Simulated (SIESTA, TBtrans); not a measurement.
**point contact of two Ir(111) tips, apexes (Ir and Ir) 3.09 Å apart as built, 3 x 3 cell (relaxed at zero bias, lead layers held): electron transport**

The experiment to be met: low-temperature conductance histograms of Rh, Pd, Ir and Pt show a single peak, centred between 1.5 and 2.5 G0, taken as a one-atom contact (Quantum properties of atomic-sized conductors (review, 2002), arXiv cond-mat/0208239). Aim: how much does the transmission of point contact of two Ir(111) tips, apexes (Ir and Ir) 3.09 Å apart as built, 3 x 3 cell (relaxed at zero bias, lead layers held) hang on the level of theory, and what does each level cost? The current runs along the third cell vector; the first and last atoms are layers of the leads.

Method: PBE, numerical atomic orbitals (SZP), PseudoDojo norm-conserving files converted to PSML; other levels are named step by step, in the first sound run; inputs show where later runs differ, in SIESTA 5.4.2 and TBtrans 5.4.2.

## 1. The starting structure

The cell holds 71 atoms: 71 Ir. Its edges and angles: a = 8.210 Å, b = 8.210 Å, c = 25.210 Å, α = 90.0°, β = 90.0°, γ = 60.0°. Regions: left electrode layer, 27 atoms (27 Ir); scattering region, 17 atoms (17 Ir); right electrode layer, 27 atoms (27 Ir). The structure's axis is c.

## 2. Relaxation with the leads held

The cell was put together by a script, and a conductance hangs on how the channel binds, so the channel relaxes first, in a cell of fixed length. The input lists the atoms that are held; the electrode layers are among them, since they must match the electrode run.

RELAX.fdf reads:

```
SystemLabel RELAX
NumberOfAtoms 71
NumberOfSpecies 1
%block ChemicalSpeciesLabel
  1 77 Ir
%endblock ChemicalSpeciesLabel
LatticeConstant 1.0 Ang
%block LatticeVectors
  8.209510 0.000000 0.000000
  4.104755 7.109644 0.000000
  0.000000 0.000000 25.210021
%endblock LatticeVectors
AtomicCoordinatesFormat Ang
%block AtomicCoordinatesAndAtomicSpecies
  0.000000 0.000000 1.117173 1
  1.368252 2.369881 1.117173 1
  2.736503 4.739763 1.117173 1
  2.736503 0.000000 1.117173 1
  4.104755 2.369881 1.117173 1
  5.473006 4.739763 1.117173 1
  5.473006 0.000000 1.117173 1
  6.841258 2.369881 1.117173 1
  8.209510 4.739763 1.117173 1
  1.368252 0.789960 3.351518 1
  2.736503 3.159842 3.351518 1
  4.104755 5.529723 3.351518 1
  4.104755 0.789960 3.351518 1
  5.473006 3.159842 3.351518 1
  6.841258 5.529723 3.351518 1
  6.841258 0.789960 3.351518 1
  8.209510 3.159842 3.351518 1
  9.577761 5.529723 3.351518 1
  2.736503 1.579921 5.585864 1
  4.104755 3.949802 5.585864 1
  5.473006 6.319684 5.585864 1
  5.473006 1.579921 5.585864 1
  6.841258 3.949802 5.585864 1
  8.209510 6.319684 5.585864 1
  8.209510 1.579921 5.585864 1
  9.577761 3.949802 5.585864 1
  10.946013 6.319684 5.585864 1
  5.473006 4.739763 7.820209 1
  4.104755 2.369881 7.820209 1
  6.841258 2.369881 7.820209 1
  5.473006 3.159842 9.942838 1
  5.473006 3.159842 13.032838 1
  5.473006 4.739763 15.155466 1
  4.104755 2.369881 15.155466 1
  6.841258 2.369881 15.155466 1
  2.736503 1.579921 17.389811 1
  4.104755 3.949802 17.389811 1
  5.473006 6.319684 17.389811 1
  5.473006 1.579921 17.389811 1
  6.841258 3.949802 17.389811 1
  8.209510 6.319684 17.389811 1
  8.209510 1.579921 17.389811 1
  9.577761 3.949802 17.389811 1
  10.946013 6.319684 17.389811 1
  0.000000 0.000000 19.624157 1
  1.368252 2.369881 19.624157 1
  2.736503 4.739763 19.624157 1
  2.736503 0.000000 19.624157 1
  4.104755 2.369881 19.624157 1
  5.473006 4.739763 19.624157 1
  5.473006 0.000000 19.624157 1
  6.841258 2.369881 19.624157 1
  8.209510 4.739763 19.624157 1
  1.368252 0.789960 21.858503 1
  2.736503 3.159842 21.858503 1
  4.104755 5.529723 21.858503 1
  4.104755 0.789960 21.858503 1
  5.473006 3.159842 21.858503 1
  6.841258 5.529723 21.858503 1
  6.841258 0.789960 21.858503 1
  8.209510 3.159842 21.858503 1
  9.577761 5.529723 21.858503 1
  2.736503 1.579921 24.092848 1
  4.104755 3.949802 24.092848 1
  5.473006 6.319684 24.092848 1
  5.473006 1.579921 24.092848 1
  6.841258 3.949802 24.092848 1
  8.209510 6.319684 24.092848 1
  8.209510 1.579921 24.092848 1
  9.577761 3.949802 24.092848 1
  10.946013 6.319684 24.092848 1
%endblock AtomicCoordinatesAndAtomicSpecies
XC.Functional GGA
XC.Authors PBE
PAO.BasisSize SZP
PAO.EnergyShift 0.01 Ry
PAO.SplitNorm 0.15
Mesh.Cutoff 200 Ry
ElectronicTemperature 1000 K
Spin non-polarized
MaxSCFIterations 70
SCF.MustConverge true
SCF.DM.Tolerance 0.001
SCF.H.Tolerance 0.01 eV
SCF.Mixer.Method Pulay
SCF.Mixer.Weight 0.05
SCF.Mixer.History 10
WriteMullikenPop 1
%block kgrid.MonkhorstPack
  2 0 0 0.0
  0 2 0 0.0
  0 0 1 0.0
%endblock kgrid.MonkhorstPack
MD.TypeOfRun Broyden
MD.Steps 30
MD.MaxForceTol 0.06 eV/Ang
MD.MaxDispl 0.15 Ang
Geometry.Must.Converge false
WriteForces true
WriteMDXmol true
%block Geometry.Constraints
  atom [1 -- 27]
  atom [36 -- 71]
%endblock Geometry.Constraints
```

Started as:

```sh
> OMP_NUM_THREADS=1 mpirun -n 4 siesta RELAX.fdf > relax.out
```

Log:

```text
[set-up: chosen lines alone; mixer, timer, moment and ruler lines and repeats of a warning are left out throughout]
                           *  WELCOME TO SIESTA  *
reinit: Reading from file RELAX.fdf
reinit: System Label: RELAX
Semicore shell(s) with  8 electrons included in the valence for Ir
%block PAO.Basis                 # Define Basis set
# WARNING: This information might be incomplete!
Ir                    5                    # Species label, number of l-shells
 n=5   0   1                         # n, l, Nzeta
   2.552
   1.000
 n=6   0   1                         # n, l, Nzeta
   5.960
   1.000
 n=5   1   1                         # n, l, Nzeta
   3.009
   1.000
 n=6   1   1                         # n, l, Nzeta
   5.960
   1.000
 n=5   2   1                         # n, l, Nzeta
   4.830
   1.000
%endblock PAO.Basis
siesta: System type = bulk
initatomlists: Number of atoms, orbitals, and projectors:     71   923  2272
redata: Spin configuration                          = none
redata: Mesh Cutoff                                 =   200.0000 Ry
redata: Max. number of SCF Iter                     =       70
Total number of electrons:  1207.000000
siesta: k-grid: Number of k-points = 4
  [ 1 -- 27 ]
  [ 36 -- 71 ]
                        Begin Broyden opt. move =      0
Attempting to read DM from file... Failed...
InitMesh: MESH = 64 x 64 x 216 = 884736
InitMesh: Mesh cutoff (required, used) =   200.000   202.891 Ry
[...]
iscf     Eharris(eV)        E_KS(eV)     FreeEng(eV)     dDmax    Ef(eV) dHmax(eV)
   scf:    1  -221413.148663  -221452.381238  -221454.387440  1.925673  0.286488 81.998539
   scf:    2  -163701.397105  -205068.081290  -205069.577124  1.795969 -0.373601402.658430
   scf:    3  -221846.289210  -222235.247262  -222237.043862  1.611073 -0.080741 15.571176
   scf:    4  -221944.677890  -222162.958411  -222164.771461  0.099184 -0.139730 31.838629
   scf:    5  -222242.316135  -222248.247956  -222250.051228  0.106554 -0.224376 11.802622
   scf:    6  -222254.758638  -222259.220863  -222261.145351  0.105432 -0.693813 11.776979
   scf:    7  -222278.192776  -222271.939275  -222273.840287  0.071741 -0.846675  7.416780
   scf:    8  -222262.903256  -222275.665374  -222277.642169  0.120358 -1.555090  6.621608
   scf:    9  -222286.326730  -222282.471046  -222284.509028  0.039257 -1.613560  2.795719
   scf:   10  -222282.246321  -222283.945666  -222286.045054  0.066799 -1.670996  3.134292
   scf:   11  -222282.558190  -222284.339506  -222286.428345  0.048627 -1.701357  2.614718
   scf:   12  -222284.864656  -222285.135796  -222287.257711  0.048938 -1.704314  1.650749
[... 179 or more further cycles, with the geometry moves between them ...]
   scf:   12  -222290.869115  -222290.883854  -222292.873058  0.002838 -1.720449  0.124390
   scf:   13  -222290.884495  -222290.885093  -222292.874731  0.000666 -1.720509  0.009111
SCF Convergence by DM+H criterion
max |DM_out - DM_in|         :     0.0006661625
max |H_out - H_in|      (eV) :     0.0091114766
SCF cycle converged after 13 iterations
[...]
siesta: E_KS(eV) =          -222290.8851
[...]
Max    0.095937    constrained
[...]
[... cut ...]
[...]
outcoor: Relaxed atomic coordinates (Ang):
[...]
siesta: Final energy (eV):
siesta:  Band Struct. =  -38553.511982
siesta:       Kinetic =   62686.478378
siesta:       Hartree =  420665.479663
siesta:         Edftu =       0.000000
siesta:       Eso     =       0.000000
siesta:    Ext. field =       0.000000
siesta:         Exch. =  -39651.202110
siesta:         Corr. =   -2627.756631
siesta:     Bulk bias =       0.000000
siesta:   Exch.-corr. =  -42278.958740
siesta:  Ion-electron = -912397.071024
siesta:       Ion-ion =  249033.185536
siesta:       Ekinion =       0.000000
siesta: D3 dispersion =       0.000000
siesta:         Total = -222290.886187
siesta:         Fermi =      -1.721374
[...]
WARNING: BASIS_ENTHALPY and BASIS_HARRIS_ENTHALPY files are deprecated. They will be removed in future releases.
[...]
Job completed
Job completed
```

The job ended after 21 min (4 MPI ranks of Arm Neoverse V2, shared host; peak memory 1.1 GiB).

Step by step:

| step | energy less that of the first step (eV) |
| --- | --- |
| 1 | 0.0000 |
| 2 | -3.1877 |
| 3 | -4.6266 |
| 4 | -4.6089 |
| 5 | -5.2924 |
| 6 | -5.2396 |
| 7 | -5.4424 |
| 8 | -5.4509 |
| 9 | -5.4539 |

The atoms that moved most (Å):

| atom | dx | dy | dz | length |
| --- | --- | --- | --- | --- |
| Ir32 | 0.001 | 0.000 | 0.374 | 0.374 |
| Ir31 | 0.000 | 0.000 | -0.367 | 0.367 |
| Ir33 | 0.000 | -0.109 | 0.225 | 0.250 |
| Ir35 | -0.094 | 0.054 | 0.225 | 0.250 |
| Ir34 | 0.094 | 0.054 | 0.225 | 0.250 |
| Ir29 | 0.096 | 0.055 | -0.212 | 0.239 |
| Ir30 | -0.095 | 0.055 | -0.212 | 0.239 |
| Ir28 | 0.000 | -0.110 | -0.212 | 0.239 |

This step gave:

```
free energy                            : -222292.8753 eV
Fermi energy                           : -1.721 eV
orbitals                               : 923
largest force component on a free atom : 0.05926 eV/Å
geometry steps                         : 10
```

The path lists 9 of the run's 10 geometries; the energy of the last one is missing from the table. From the first geometry to the last the energy changes by -5.45 eV.

## 3. Bulk run of the lead

This step: PBE, numerical atomic orbitals (SZP), PseudoDojo norm-conserving files converted to PSML; periodic bulk run (SIESTA 5.4.2).

System of this step: principal layer of the lead. Symmetry: Fm-3m, No. 225, cubic system. The conventional cell has a = 3.870 Å, b = 3.870 Å, c = 3.870 Å, α = 90.00°, β = 90.00°, γ = 90.00°. Ir has 12 Ir at 2.74 Å nearest.

The half-infinite leads enter through self-energies, which come from the Hamiltonian of one bulk principal layer. This run also gives the lead's Fermi level, to which the junction is matched.

ELEC.fdf reads:

```
SystemLabel ELEC
NumberOfAtoms 27
NumberOfSpecies 1
%block ChemicalSpeciesLabel
  1 77 Ir
%endblock ChemicalSpeciesLabel
LatticeConstant 1.0 Ang
%block LatticeVectors
  8.209510 0.000000 0.000000
  4.104755 7.109644 0.000000
  0.000000 0.000000 6.703037
%endblock LatticeVectors
AtomicCoordinatesFormat Ang
%block AtomicCoordinatesAndAtomicSpecies
  0.000000 0.000000 1.117173 1
  1.368252 2.369881 1.117173 1
  2.736503 4.739763 1.117173 1
  2.736503 0.000000 1.117173 1
  4.104755 2.369881 1.117173 1
  5.473006 4.739763 1.117173 1
  5.473006 0.000000 1.117173 1
  6.841258 2.369881 1.117173 1
  8.209510 4.739763 1.117173 1
  1.368252 0.789960 3.351518 1
  2.736503 3.159842 3.351518 1
  4.104755 5.529723 3.351518 1
  4.104755 0.789960 3.351518 1
  5.473006 3.159842 3.351518 1
  6.841258 5.529723 3.351518 1
  6.841258 0.789960 3.351518 1
  8.209510 3.159842 3.351518 1
  9.577761 5.529723 3.351518 1
  2.736503 1.579921 5.585864 1
  4.104755 3.949802 5.585864 1
  5.473006 6.319684 5.585864 1
  5.473006 1.579921 5.585864 1
  6.841258 3.949802 5.585864 1
  8.209510 6.319684 5.585864 1
  8.209510 1.579921 5.585864 1
  9.577761 3.949802 5.585864 1
  10.946013 6.319684 5.585864 1
%endblock AtomicCoordinatesAndAtomicSpecies
XC.Functional GGA
XC.Authors PBE
PAO.BasisSize SZP
PAO.EnergyShift 0.01 Ry
PAO.SplitNorm 0.15
Mesh.Cutoff 250 Ry
ElectronicTemperature 300 K
Spin non-polarized
MaxSCFIterations 200
SCF.MustConverge true
SCF.DM.Tolerance 0.0001
SCF.H.Tolerance 0.001 eV
SCF.Mixer.Method Pulay
SCF.Mixer.Weight 0.05
SCF.Mixer.History 10
WriteMullikenPop 1
%block kgrid.MonkhorstPack
  3 0 0 0.0
  0 3 0 0.0
  0 0 14 0.0
%endblock kgrid.MonkhorstPack
Diag.ParallelOverK true
TS.HS.Save true
TS.DE.Save true
```

Started as:

```sh
> OMP_NUM_THREADS=1 mpirun -n 4 siesta ELEC.fdf > periodic.lead.out
```

Log:

```text
[set-up: chosen lines alone; mixer, timer, moment and ruler lines and repeats of a warning are left out throughout]
                           *  WELCOME TO SIESTA  *
reinit: Reading from file ELEC.fdf
reinit: System Label: ELEC
Semicore shell(s) with  8 electrons included in the valence for Ir
%block PAO.Basis                 # Define Basis set
# WARNING: This information might be incomplete!
Ir                    5                    # Species label, number of l-shells
 n=5   0   1                         # n, l, Nzeta
   2.552
   1.000
 n=6   0   1                         # n, l, Nzeta
   5.960
   1.000
 n=5   1   1                         # n, l, Nzeta
   3.009
   1.000
 n=6   1   1                         # n, l, Nzeta
   5.960
   1.000
 n=5   2   1                         # n, l, Nzeta
   4.830
   1.000
%endblock PAO.Basis
siesta: System type = bulk
initatomlists: Number of atoms, orbitals, and projectors:     27   351   864
redata: Spin configuration                          = none
redata: Mesh Cutoff                                 =   250.0000 Ry
redata: Max. number of SCF Iter                     =      200
Total number of electrons:   459.000000
siesta: k-grid: Number of k-points = 68
Attempting to read DM from file... Failed...
InitMesh: MESH = 72 x 72 x 64 = 331776
InitMesh: Mesh cutoff (required, used) =   250.000   251.953 Ry
[...]
iscf     Eharris(eV)        E_KS(eV)     FreeEng(eV)     dDmax    Ef(eV) dHmax(eV)
   scf:    1   -85128.119299   -84538.612093   -84538.647588  1.927657  0.726131  5.908510
   scf:    2   -84542.249102   -84540.441088   -84540.477068  0.008780  0.592241  5.490027
   scf:    3   -84559.894202   -84552.306650   -84552.357839  0.101406 -1.131808  0.140757
   scf:    4   -84552.340603   -84552.324483   -84552.375478  0.001900 -1.097850  0.053878
   scf:    5   -84552.341105   -84552.332955   -84552.384002  0.002889 -1.102433  0.110611
   scf:    6   -84552.346416   -84552.341957   -84552.393074  0.003008 -1.048811  0.032382
   scf:    7   -84552.342581   -84552.342285   -84552.393379  0.000274 -1.052910  0.020839
   scf:    8   -84552.342399   -84552.342348   -84552.393484  0.000277 -1.057147  0.009508
   scf:    9   -84552.342343   -84552.342346   -84552.393484  0.000010 -1.057312  0.008951
   scf:   10   -84552.342374   -84552.342360   -84552.393498  0.000034 -1.058011  0.006999
mix: Pulay -- inversion failed, > SVD [rank/size] 5 / 9
   scf:   11   -84552.342359   -84552.342360   -84552.393498  0.000004 -1.058102  0.006770
   scf:   12   -84552.342407   -84552.342387   -84552.393520  0.000134 -1.060616  0.000123
   scf:   13   -84552.342387   -84552.342387   -84552.393520  0.000003 -1.060586  0.000020
SCF Convergence by DM+H criterion
max |DM_out - DM_in|         :     0.0000032695
max |H_out - H_in|      (eV) :     0.0000201152
SCF cycle converged after 13 iterations
[...]
siesta: E_KS(eV) =           -84552.3424
[...]
Max    0.000468    constrained
[...]
siesta: Final energy (eV):
siesta:  Band Struct. =  -14482.796468
siesta:       Kinetic =   23792.337469
siesta:       Hartree =   11076.299989
siesta:         Edftu =       0.000000
siesta:       Eso     =       0.000000
siesta:    Ext. field =       0.000000
siesta:         Exch. =  -15075.119579
siesta:         Corr. =   -1004.317054
siesta:     Bulk bias =       0.000000
siesta:   Exch.-corr. =  -16079.436634
siesta:  Ion-electron =  -48948.714593
siesta:       Ion-ion =  -54392.828619
siesta:       Ekinion =       0.000000
siesta: D3 dispersion =       0.000000
siesta:         Total =  -84552.342387
siesta:         Fermi =      -1.060586
[...]
WARNING: BASIS_ENTHALPY and BASIS_HARRIS_ENTHALPY files are deprecated. They will be removed in future releases.
[...]
Mulliken Atomic Populations:
Atom #   charge [q] valence [e]  Species
     1     0.000002   16.999998  Ir
     2     0.000002   16.999998  Ir
     3     0.000003   16.999997  Ir
     4     0.000002   16.999998  Ir
     5     0.000002   16.999998  Ir
     6     0.000002   16.999998  Ir
     7     0.000002   16.999998  Ir
     8     0.000003   16.999997  Ir
     9     0.000003   16.999997  Ir
    10    -0.000005   17.000005  Ir
    11    -0.000005   17.000005  Ir
    12    -0.000005   17.000005  Ir
    13    -0.000005   17.000005  Ir
    14    -0.000005   17.000005  Ir
    15    -0.000005   17.000005  Ir
    16    -0.000005   17.000005  Ir
    17    -0.000005   17.000005  Ir
    18    -0.000006   17.000006  Ir
    19     0.000003   16.999997  Ir
    20     0.000003   16.999997  Ir
    21     0.000003   16.999997  Ir
    22     0.000003   16.999997  Ir
    23     0.000003   16.999997  Ir
    24     0.000003   16.999997  Ir
    25     0.000003   16.999997  Ir
    26     0.000003   16.999997  Ir
    27     0.000003   16.999997  Ir
--------------------
 Total     0.000000
[...]
Job completed
Job completed
```

The job ended after 49 s (4 MPI ranks; peak memory 0.9 GiB).

Numbers from this step:

| Property | Result |
| --- | --- |
| free energy | -84552.3935 eV |
| Fermi energy | -1.061 eV |
| orbitals | 351 |
| largest coupling past the next principal layer | 0 eV |

SIESTA lists orbital radii in bohr. The longest on the lead's atoms, 5.96 bohr, is 3.15 Å, so two such orbitals overlap up to 6.31 Å; the nearest atoms of layers two apart are 9.08 Å apart. The projectors of the pseudopotentials let the Hamiltonian reach a little farther than the overlap.

A principal layer may touch only the next one. The stored Hamiltonian has no element past the next layer.

[end of part 1 of 3]

[Logs are printed without paths, hosts, clocks, repeated set-up lines and the standing remarks that a program may print on its own settings, such as how far it seeks lower states.]

[Hosts, paths, dates, database ids (printed as entryN), source tags and the programs' standing remarks are cut or masked in the printed files.]

[The hand estimate by Mott's formula is printed only where it lies within 25 % of the full integral.]
